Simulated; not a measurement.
# The vacancy V_Li in LiF (Fm-3m) at charge +1, part 2 of 2

Wanted: the geometry of V_Li at charge +1 in LiF (Fm-3m), and the states that it brings. We take a cell of 96 host atoms with 1 Li taken out.

Plane-wave PAW DFT, PBEsol; relaxation and single points of a defect supercell at fixed charge in a uniform background.

So far: The starting structure; Relaxing the atoms, PBEsol.

## (3) Single point

Level of this step: plane-wave PAW DFT, PBEsol; single point of a charged defect supercell on the structure relaxed with PBEsol; PAW set soft_1.

Defect states can disperse in a cell of this size, so the energy is taken again at a 2×2×2 shifted mesh, on the relaxed structure. This run also reports how far each state near the gap is spread, and the spin density at the nuclei.

The sampling is now a 2×2×2 shifted mesh.

File qp1_M2.point/input.yaml:

```yaml
crystal:
  checkpoint: "../qp1_M2.relax_smeared.run"
  host: checkpoint
total_charge: 1
basis:
  ecutwfc: 420
  xc_grid: 2
hamiltonian:
  xc: pbesol
  pseudopotentials: { kind: paw, paw: { folder: soft_1 }, xc_functional: pbe }
kpoints:
  mp_grid: { grid: [2, 2, 2], shift: [0.5, 0.5, 0.5] }
magnetization:
  spin_polarized: true
  initial_magnetization: 2
  spin_locking: { lock_magnetization: hard }
scf:
  occupations: { method: fermi_dirac, width: 0.01 }
  max_iter: 100
output:
  forces: true
  eigenvalues: true
  charged_corrections:
    epsilon: 2.09
    static_epsilon: 9.46
    defect_position: [0.666667, 0.5, 0.5]
  eigenstates: { localisation: true }
  populations: true
  efg: {}
  band_densities: [{ bands: [v1, v1] }, { bands: [c1, c1] }]
  write_density: true
  write_potential: true
  volumetric_format: npy
  elf: true
checkpoint:
  read: "../qp1_M2.relax_smeared.run"
  write: "../qp1_M2.point.run"
  compress: false
  write_wavefunctions: false
  write_every: 100000
```

The run is started by

```bash
dft run input.yaml --threads 4 --pin off --max-ram 7536MiB --backend cpu --events-out ev --progress --plain --runs-dir out
```

Numbers of over 12 decimals in the logs are rounded to 6 here.

Output:

```text
[...]
crystal.checkpoint: the structure is that of <dir>, a `relax` run, at its step 5: its result, under pbesol at a charge of 1 e; 95 atoms read, 0 with a starting moment; crystal.structure_sha256 for this input is
[...]
Crystal: 95 atoms, lattice volume = 771.801 Å³
Basis set: ecut = 420 eV, 15053 PW (Γ), exchange–correlation on 120×160×160 points (8 copies of the dense FFT grid, shifted against one another)
Bands: 334, of which v1, the nominal top of the filled ones, is band 238 counted from 1 (237 counted from 0)
Symmetry: 1 space group operations
[...]
k-points: 4 of 8 (time reversal used)
[...]
Stability of the state it starts from, as read at its close in the collinear treatment: not read negative (Ritz values of 1 − χ₀K, real part plus size of imaginary part, from 1.1 to 1.1, by its mixing steps under no symmetry); [...]
Starting moments: Σ|m| = 2 μB on 95 of 95 sites; this step starts from the density that it was given
[...]
iter 1 solved again at ethr=1.21e-5 eV; its pass at ethr=3.10e-3 eV (dr2=5.77e-2 eV) is discarded
SCF iter   1: F=—  HF=-48106.016140 eV  |F-HF|=—  |Δ(HF+E_count)|=         —  Δρ=3.85e-3 (↑3.74e-5 ↓3.85e-3)  dr2=5.65e-2  dr2_m=2.64e-2  M=2.000 μB ∫|m|=2.128 μB  β_m=0.30  ethr=1.21e-5  ⟨swp⟩=17.9  Hψ=30997  notcnv=0  defer=62
[...]
spin=Collinear: Kerker preconditioning applied to the charge; magnetization (m = ρ↑ − ρ↓) channel mixes plain (no charge-response kernel on spin).
SCF iter   2: F=—  HF=-48106.013686 eV  |F-HF|=—  |Δ(HF+E_count)|=   2.45e-3  Δρ=2.14e-3 (↑3.19e-4 ↓2.14e-3)  dr2=1.28e-2  dr2_m=8.25e-3  M=2.000 μB ∫|m|=2.125 μB  β_m=0.38  ethr=1.19e-5  ⟨swp⟩=2.4  Hψ=3200  notcnv=0  defer=454
[...]
SCF iter  23: F=-48106.013855 eV  HF=-48106.013855 eV  |F-HF|=2.47e-9  |Δ(HF+E_count)|=   2.50e-9  Δρ=5.93e-7 (↑2.02e-7 ↓5.93e-7)  dr2=3.68e-9  dr2_m=7.17e-10  M=2.000 μB ∫|m|=2.124 μB  ethr=5.65e-12  ⟨swp⟩=5.0  Hψ=9570  notcnv=0
SCF 1 converged in 23 iterations: F = -48106.013855 eV  dr2 = 3.68e-9
[...]
SCF converged after 23 iterations
[...]
Magnetization: 2.0000 μB (239.0000 up, 237.0000 down)
Absolute magnetization: 2.1232 μB (∫|ρ↑−ρ↓|, with the PAW one-centre terms)
[...]
Per-site moments (μB) at R_I (Å): [(-4.557253543867627e-5, 0.822238), (0.017548, 0.814197), (-2.2319841020504386e-5, 0.821607), [... 92 left out ...]
Free energy (F): -48106.013855 eV
[...]
Internal energy: -48106.003529 eV  (E = F + TS)
E sigma→0 (E₀):  -48106.008692 eV
Entropy (-TS):   -0.010325 eV (-0.109 meV/atom)
Fermi energy:    0.827366 (↑ 5.459880, ↓ 0.827256) eV
[...]
--- Forces (eV/Å), atoms counted from 1 ---
  atom   1  Li    -0.01185491    -0.00900122    -0.00706987
  atom   2  F      0.00191385    -0.00518203    -0.00608481
  [... 10 atoms left out ...]
  atom  13  Li     0.00168995     0.01762461    -0.00243408
  [... 5 atoms left out ...]
  atom  19  Li     0.00072288    -0.00275342     0.01741387
  [... 26 atoms left out ...]
  atom  46  F     -0.00637284    -0.01593184    -0.00290179
  [... 5 atoms left out ...]
  atom  52  F     -0.00652798    -0.00399763    -0.01411814
  [... 1 atom left out ...]
  atom  54  F     -0.02324516    -0.00108466    -0.00093814
  [... 21 atoms left out ...]
  atom  76  F      0.02509074     0.00198588     0.00239185
  [... 1 atom left out ...]
  atom  78  F      0.00670091     0.00419221     0.01709218
  atom  79  Li    -0.00068446     0.01252240    -0.01299984
  [... 4 atoms left out ...]
  atom  84  F      0.00673484     0.01606487     0.00356177
  [... 5 atoms left out ...]
  atom  90  Li    -0.00071093    -0.01190260     0.01177892
  [... 5 atoms left out ...]
  max |Σ_I F_I| component: 7.93e-6 eV/Å
--- PAW observables at the nuclei: V_zz in 10²¹ V/m², potentials from the cell's mean, atoms counted from 1 ---
  [... 24 lines on atoms farther from the defect left out ...]
  atom  13  Li V_zz =    +0.009209   η = 0.8875   by run symmetry: allowed
            electrostatic potential = -166.539431 V   contact ρ = 92.989129 e/Å³   contact ρ_s (e/Å³): all electrons -0.005645, valence -0.005591
  [... 10 lines on atoms farther from the defect left out ...]
  atom  19  Li V_zz =    +0.009291   η = 0.8640   by run symmetry: allowed
[...]
atom  46  F  V_zz =    +2.034842   η = 0.2771   by run symmetry: allowed
[...]
atom  52  F  V_zz =    +2.021579   η = 0.2764   by run symmetry: allowed
[...]
atom  54  F  V_zz =    +2.298097   η = 0.3007   by run symmetry: allowed
[...]
atom  76  F  V_zz =    +2.279269   η = 0.3004   by run symmetry: allowed
[...]
atom  78  F  V_zz =    +2.041054   η = 0.2780   by run symmetry: allowed
[...]
atom  79  Li V_zz =    +0.013384   η = 0.3828   by run symmetry: allowed
[...]
atom  84  F  V_zz =    +2.031666   η = 0.2764   by run symmetry: allowed
[...]
atom  90  Li V_zz =    +0.013333   η = 0.3781   by run symmetry: allowed
[...]
--- Charged-cell corrections in eV (Makov–Payne, q = +1.000 e, ε = 2.090 of the electrons, 9.460 with the ions) ---
[...]
E_corr1          = +1.069962  (monopole, q²α_M/2εL)
  F Makov-Payne    = n/a  (the rows are of the electrons' constant alone; dft place-levels tells what screens the charge)
[...]
--- Band table (eV; the first three rows and the last of 8) ---
[...]
[... further k-points left out ...]
--- Löwdin populations: 95 sites ---
  site symbol       q [e]    m [muB]
     0     Li      2.2190    -0.0006
     1      F      7.7049     0.0188
  [... 10 atoms left out ...]
    12     Li      2.2161    -0.0013
  [... 5 atoms left out ...]
    18     Li      2.2161    -0.0013
  [... 26 atoms left out ...]
    45      F      7.6385     0.1209
  [... 5 atoms left out ...]
    51      F      7.6388     0.1205
  [... 1 atom left out ...]
    53      F      7.6438     0.1142
  [... 21 atoms left out ...]
    75      F      7.6440     0.1139
  [... 1 atom left out ...]
    77      F      7.6385     0.1210
    78     Li      2.2161    -0.0014
  [... 4 atoms left out ...]
    83      F      7.6388     0.1206
  [... 5 atoms left out ...]
    89     Li      2.2161    -0.0014
  [... 5 atoms left out ...]
  spilling = 0.005624 (of n_electrons = 476.000000)
--- Band densities, each state counted as filled ---
  window                                       electrons  max residual (eV)  cut levels
  bands: [v1, v1]                    1.000000 + 1.000000             2.8e-8           0
  bands: [c1, c1]                    1.000000 + 1.000000             2.4e-7           0
```

Elapsed: 5.6 min, on 4 threads of Arm Neoverse V2, shared host; peak memory 5 GiB.

In the SCF lines HF is the Harris–Foulkes energy and dr2 the Hartree energy of the density residual, in eV; the loop may stop once dr2 is under the threshold and the program's other checks hold. Hψ counts applications of the Hamiltonian.

Under PBEsol at a 2×2×2 shifted mesh the largest force component on this structure is 0.03 eV/Å.

From eigenstates.tsv, first k-point; energies on the run's zero. The participation number counts the atoms that a state is spread over, of 95; bands count from 0.

```
spin  band  energy (eV)  occupation  participation  largest share on  share
down   230        0.713        1.00           42.2               F40   0.04
down   231        0.727        1.00           37.8               F52   0.05
down   232        0.742        1.00           42.7               F38   0.04
down   233        0.750        1.00           38.5               F76   0.07
down   234        0.780        0.99           42.0               F26   0.04
down   235        0.820        0.67           24.6               F76   0.11
down   236        0.851        0.08           33.0               F54   0.08
down   237        0.858        0.04           23.2               F46   0.09
down   238        0.874        0.01           38.2               F46   0.05
down   239       10.146        0.00           94.8               F52   0.01
down   240       11.091        0.00           94.7              Li31   0.01
  up   233        0.672        1.00           40.4               F80   0.04
  up   234        0.699        1.00           44.2                F6   0.04
  up   235        0.700        1.00           44.1               F54   0.04
  up   236        0.740        1.00           50.6               F42   0.02
  up   237        0.755        1.00           49.2               F34   0.03
  up   238        0.776        1.00           51.3               F42   0.02
  up   239       10.135        0.00           94.8               F78   0.01
  up   240       11.079        0.00           94.7               F54   0.01
  up   241       11.309        0.00           79.8               F54   0.02
  up   242       11.326        0.00           79.0               Li5   0.02
  up   243       11.463        0.00           81.0               F34   0.02
```

Löwdin populations of the atoms near the centre, and their excess over far atoms of the same element, which can also hold differences between inequivalent host sites (the log counts sites from 0):

```
atom  distance from the centre (Å)  electrons  excess
 F78                          2.10      7.638  -0.062
 F84                          2.10      7.639  -0.062
 F46                          2.11      7.639  -0.062
 F52                          2.11      7.639  -0.062
 F54                          2.11      7.644  -0.057
 F76                          2.12      7.644  -0.057
Li79                          2.76      2.216  -0.003
Li90                          2.76      2.216  -0.003
```

The largest moments in the atoms' spheres: F78 0.11, F46 0.11, F84 0.11, F52 0.11, F54 0.10, F76 0.10 μB.

Contact couplings A = (2/3) μ0 ge μB gN μN ρs / (2S h), for each element's most abundant magnetic isotope:

```
atom  isotope  distance from the centre (Å)  contact spin density (e/Å³)  A (MHz)
 F78      19F                          2.10                       0.0222      6.9
 F46      19F                          2.11                       0.0222      6.9
 F52      19F                          2.11                       0.0221      6.9
 F84      19F                          2.10                       0.0221      6.9
 F54      19F                          2.11                       0.0213      6.6
 F76      19F                          2.12                       0.0212      6.6
 F40      19F                          4.48                      0.00738      2.3
 F72      19F                          4.48                      0.00737      2.3
 F89      19F                          4.48                      0.00734      2.3
 F58      19F                          4.49                      0.00733      2.3
```

Spin density in the bc plane at fractional x = 0.667, through the centre, with atoms of Li within 0.45 Å of it.

Values in units of 1e-4 e/Å³, 13 rows by 16 columns, each cell a mean:
```
-0.4 -0.8 -1.5 -1.3 -0.9 -1.1 -0.7 -0.6 -0.5 -0.9 -0.4 -0.5 -0.6 -0.7 -0.2 -0.6
-1.4 -1.5 -1.4 -1.1 -1.5 -0.7 -0.8 -0.9 -1.5 -1.0 -0.8 -0.6 -0.9 -0.6 -0.5 -0.5
-1.2 -1.4 -1.0 -1.1 -1.3 -0.7 -1.5 -1.1 -1.0 -0.3 -1.2 -0.7 -0.7 -0.5 -0.6 -0.6
-0.9 -1.3 -1.1 -1.3 -2.6 -2.9 -2.6 -2.3 -2.4 -1.8 -1.3 -1.1 -1.0 -0.8 -0.6 -0.6
-1.4 -1.2 -0.4 -1.3 -3.3 -1.8  1.4  0.2 -2.8 -2.4 -1.1 -1.0 -1.6 -1.0 -0.4 -0.6
-1.0 -0.3 -0.8 -1.3 -2.6  1.6  0.6 -1.4 -1.3  2.3 -2.4 -1.6 -1.1 -0.1 -1.1 -0.8
-0.8 -1.2 -1.3 -1.3 -2.6 -3.2 -1.5 -2.1 -2.3 -1.6 -2.5 -2.8 -1.9 -1.0 -1.4 -0.4
-1.2 -0.9 -0.6 -0.5 -1.8 -2.4  0.8  0.5 -1.5  0.1  2.4 -1.9 -2.1 -1.0 -0.3 -0.7
-1.1  0.1 -0.9 -1.1 -1.5  0.0 -2.3 -2.6 -2.3  2.1 -2.0 -2.8 -2.2  0.2 -1.1 -1.1
-1.0 -0.7 -1.0 -0.8 -1.2 -1.6 -2.0 -1.7 -2.6 -2.8 -3.3 -2.3 -2.0 -1.3 -1.7 -0.9
-0.8 -0.6 -0.4 -0.6 -0.7 -1.0 -0.3 -0.5 -0.9 -1.1 -0.2 -0.8 -1.1 -0.9 -1.1 -1.4
-0.9  0.1 -0.7 -0.6 -0.8 -0.2 -1.0 -1.2 -1.3 -0.3 -1.2 -1.1 -1.6 -1.2 -1.6 -1.1
-1.1 -0.6 -1.0 -0.7 -0.8 -0.8 -1.2 -0.7 -0.7 -1.0 -1.3 -0.8 -1.2 -1.5 -1.2 -0.3
```
Columns run along b (11.3 Å), rows up along c (11.3 Å). Atoms in or near the plane, at fractional coordinates: Li at (0.00, 0.00), Li at (0.00, 0.25), Li at (0.00, 0.50), Li at (0.00, 0.75), Li at (0.25, 0.00), Li at (0.25, 0.25), Li at (0.25, 0.50), Li at (0.26, 0.74), Li at (0.50, 0.00), Li at (0.50, 0.25), Li at (0.50, 0.75), Li at (0.75, 0.00), Li at (0.74, 0.26), Li at (0.75, 0.50) and more.

Valence density in the bc plane at fractional x = 0.667, through the centre, with atoms of Li within 0.45 Å of it. It is the smooth field of the valence electrons, not physical close to the nuclei.

Ten steps, logarithmic in the rise over the least value, from '_' (0.0 e/Å³) to '@' (6.3 e/Å³), each cell a mean:
```
@@##--......::**@@##--......::**%%##::........**%%##--......::**
----....::::....----....::::....::--....::::....::--....::::....
..........::::............::::............::::............::::..
....::::............::::............::::............::::........
==....::....::====....::....--++--....::....--**==::..::....--**
@@**::......==%%@@**::......++@@@@**........==@@@@**........++@@
@@##--......::**@@%%==......::##@@##::........**@@##--......::**
----....::::....--==::..........--==....::::....----....::::....
..........::::............................::::............::::..
....::::..................________..................::::........
==::..::....--++++::......__________........==**==....::....--**
@@**::......==%%@@##::....______________....++@@@@**........++@@
@@##--......::**@@%%--......____________....::##@@##::......::**
::--....::::....::--..........__________........--::....::::....
..........::::..................____......................::::..
....::::............::::............................::::........
==::..::....==**++....::....==**++::........++##++::..::....==**
@@**::......++@@@@**........++@@@@##........++@@@@**........++@@
@@##--......::**@@##--......::**%%##::......::**%%**::......::**
::::....::::....::--....::::....::::....::::::..::::....::::....
..........::::............::::............::::............::::..
....::::............::::............::::............::::........
==::..::....--**==....::....--**++::..::....--**++::..::....--**
@@**::......++@@@@**........++@@@@**........==@@@@**........++@@
```
Columns run along b (11.3 Å), rows up along c (11.3 Å). Atoms in or near the plane, at fractional coordinates: Li at (0.00, 0.00), Li at (0.00, 0.25), Li at (0.00, 0.50), Li at (0.00, 0.75), Li at (0.25, 0.00), Li at (0.25, 0.25), Li at (0.25, 0.50), Li at (0.26, 0.74), Li at (0.50, 0.00), Li at (0.50, 0.25), Li at (0.50, 0.75), Li at (0.75, 0.00), Li at (0.74, 0.26), Li at (0.75, 0.50) and more.

ELF in the bc plane at fractional x = 0.667, through the centre, with atoms of Li within 0.45 Å of it. It is the smooth field of the valence electrons, not physical close to the nuclei.

Ten even steps from '0' (0.00) to '9' (0.93), each cell a mean:
```
85000003860000037600000375000003
00001210000012100000121000001210
00000110000001100000011000000110
01210000012100000021000001210000
10111001101110021011100310111003
93000018930000299300001993000029
85000003871000048600000375000003
00001210010011000100121000001210
00000110000001100000011000000110
01210000001100000011000001210000
10111002100100000001001310111002
93000018940000000000002993000029
85000003760000000000000485000003
00001210000011000000111000001210
00000110000001100000011000100110
01210000012100000011000001210000
10111002101110132001001410111003
93000029930000299400002993000029
85000003850000037500000374000003
00001210000012100000121000001210
00000110000001100000011000000110
01210000012100000121000001210000
10111002101110031011100310111003
93000029930000299300001993000029
```
Columns run along b (11.3 Å), rows up along c (11.3 Å). Atoms in or near the plane, at fractional coordinates: Li at (0.00, 0.00), Li at (0.00, 0.25), Li at (0.00, 0.50), Li at (0.00, 0.75), Li at (0.25, 0.00), Li at (0.25, 0.25), Li at (0.25, 0.50), Li at (0.26, 0.74), Li at (0.50, 0.00), Li at (0.50, 0.25), Li at (0.50, 0.75), Li at (0.75, 0.00), Li at (0.74, 0.26), Li at (0.75, 0.50) and more.

From the caveats of place-levels on the PBEsol run of this state at a 2×2×2 shifted mesh, each cut to its opening words:

- charge +1 (2 μB): it parts from the run at its places by a charge that spreads by about 2.7 Å along one vector (1.2 Å or more is wide), by its potential at epsilon 2.09, taken [...]
- charge +1 (2 μB): a band-filling correction moves a carrier to the host's band edge, which changes its energy by -0.129 eV

## (4) Summary of results

```json
{
  "charge": "+1",
  "total moment": "2.00 μB, locked in the input",
  "energy gained in the first finished relaxation of this state as set up": "0.69 eV, from the randomly displaced start",
  "largest displacement from the ideal sites": "0.11 Å",
  "atoms nearest to the centre": "F 2.10, F 2.10, F 2.11, F 2.11, F 2.11, F 2.12 Å",
  "states at the filling edge": "filled in part",
  "largest moment in an atom's sphere": "0.11 μB on F78; 5 others come within a tenth of that"
}
```

**Reading.** At charge +1 the cell relaxes by 0.69 eV from its start (a figure that depends in part on that start) in its first finished relaxation; after the last one (PBEsol) atoms stand up to 0.11 Å from the ideal sites. place-levels (PBEsol) holds charge +1 at 2 μB (lowest) and 0 μB (0.02 eV over the lowest), and puts (+1/0) at 0.00 eV (with band filling) above the valence top, with a gap of 9.06 eV. The energy fell by 0.686 eV from the randomly displaced start; against the sites as typed, F76 ends farthest off, by 0.11 Å, once the mean shift is taken out. Against a neutral run at the same places, place-levels reads the difference in charge as wide (2.73 Å where it is widest against the cell, wide from 1.20 Å); the carrier so read can be that of either run. Under PBEsol at a 2×2×2 shifted mesh, some levels at the filling edge are filled in part, under a smearing of 0.01 eV. Under PBEsol at a 2×2×2 shifted mesh, the place-levels run that reads this state adds a band-filling term of -0.13 eV, which it does where it finds carriers beyond a band edge of the host. Under PBEsol the spin or a carrier reads as spread out; as far as it is, those hyperfine couplings shrink as the cell grows and aren't those of a centre alone. Fixed occupations did not converge here, and a width of 0.01 eV did. Keep in mind: the images are only 8.5 Å apart; PBEsol makes the gap too small and tends to spread out bound carriers.

[Logs are printed without paths, hosts, clocks, repeated set-up lines and the standing remarks that a program may print on its own settings, such as how far it seeks lower states.]

[Hosts, paths, dates, database ids (printed as entryN), source tags and the programs' standing remarks are cut or masked in the printed files.]

[A defect's name tells the site on which it was built; relaxed atoms can leave that site.]

[For some hosts the program warned that the k-mesh of the response run may be too coarse for force constants and the static dielectric constant; such warnings are not shown here.]
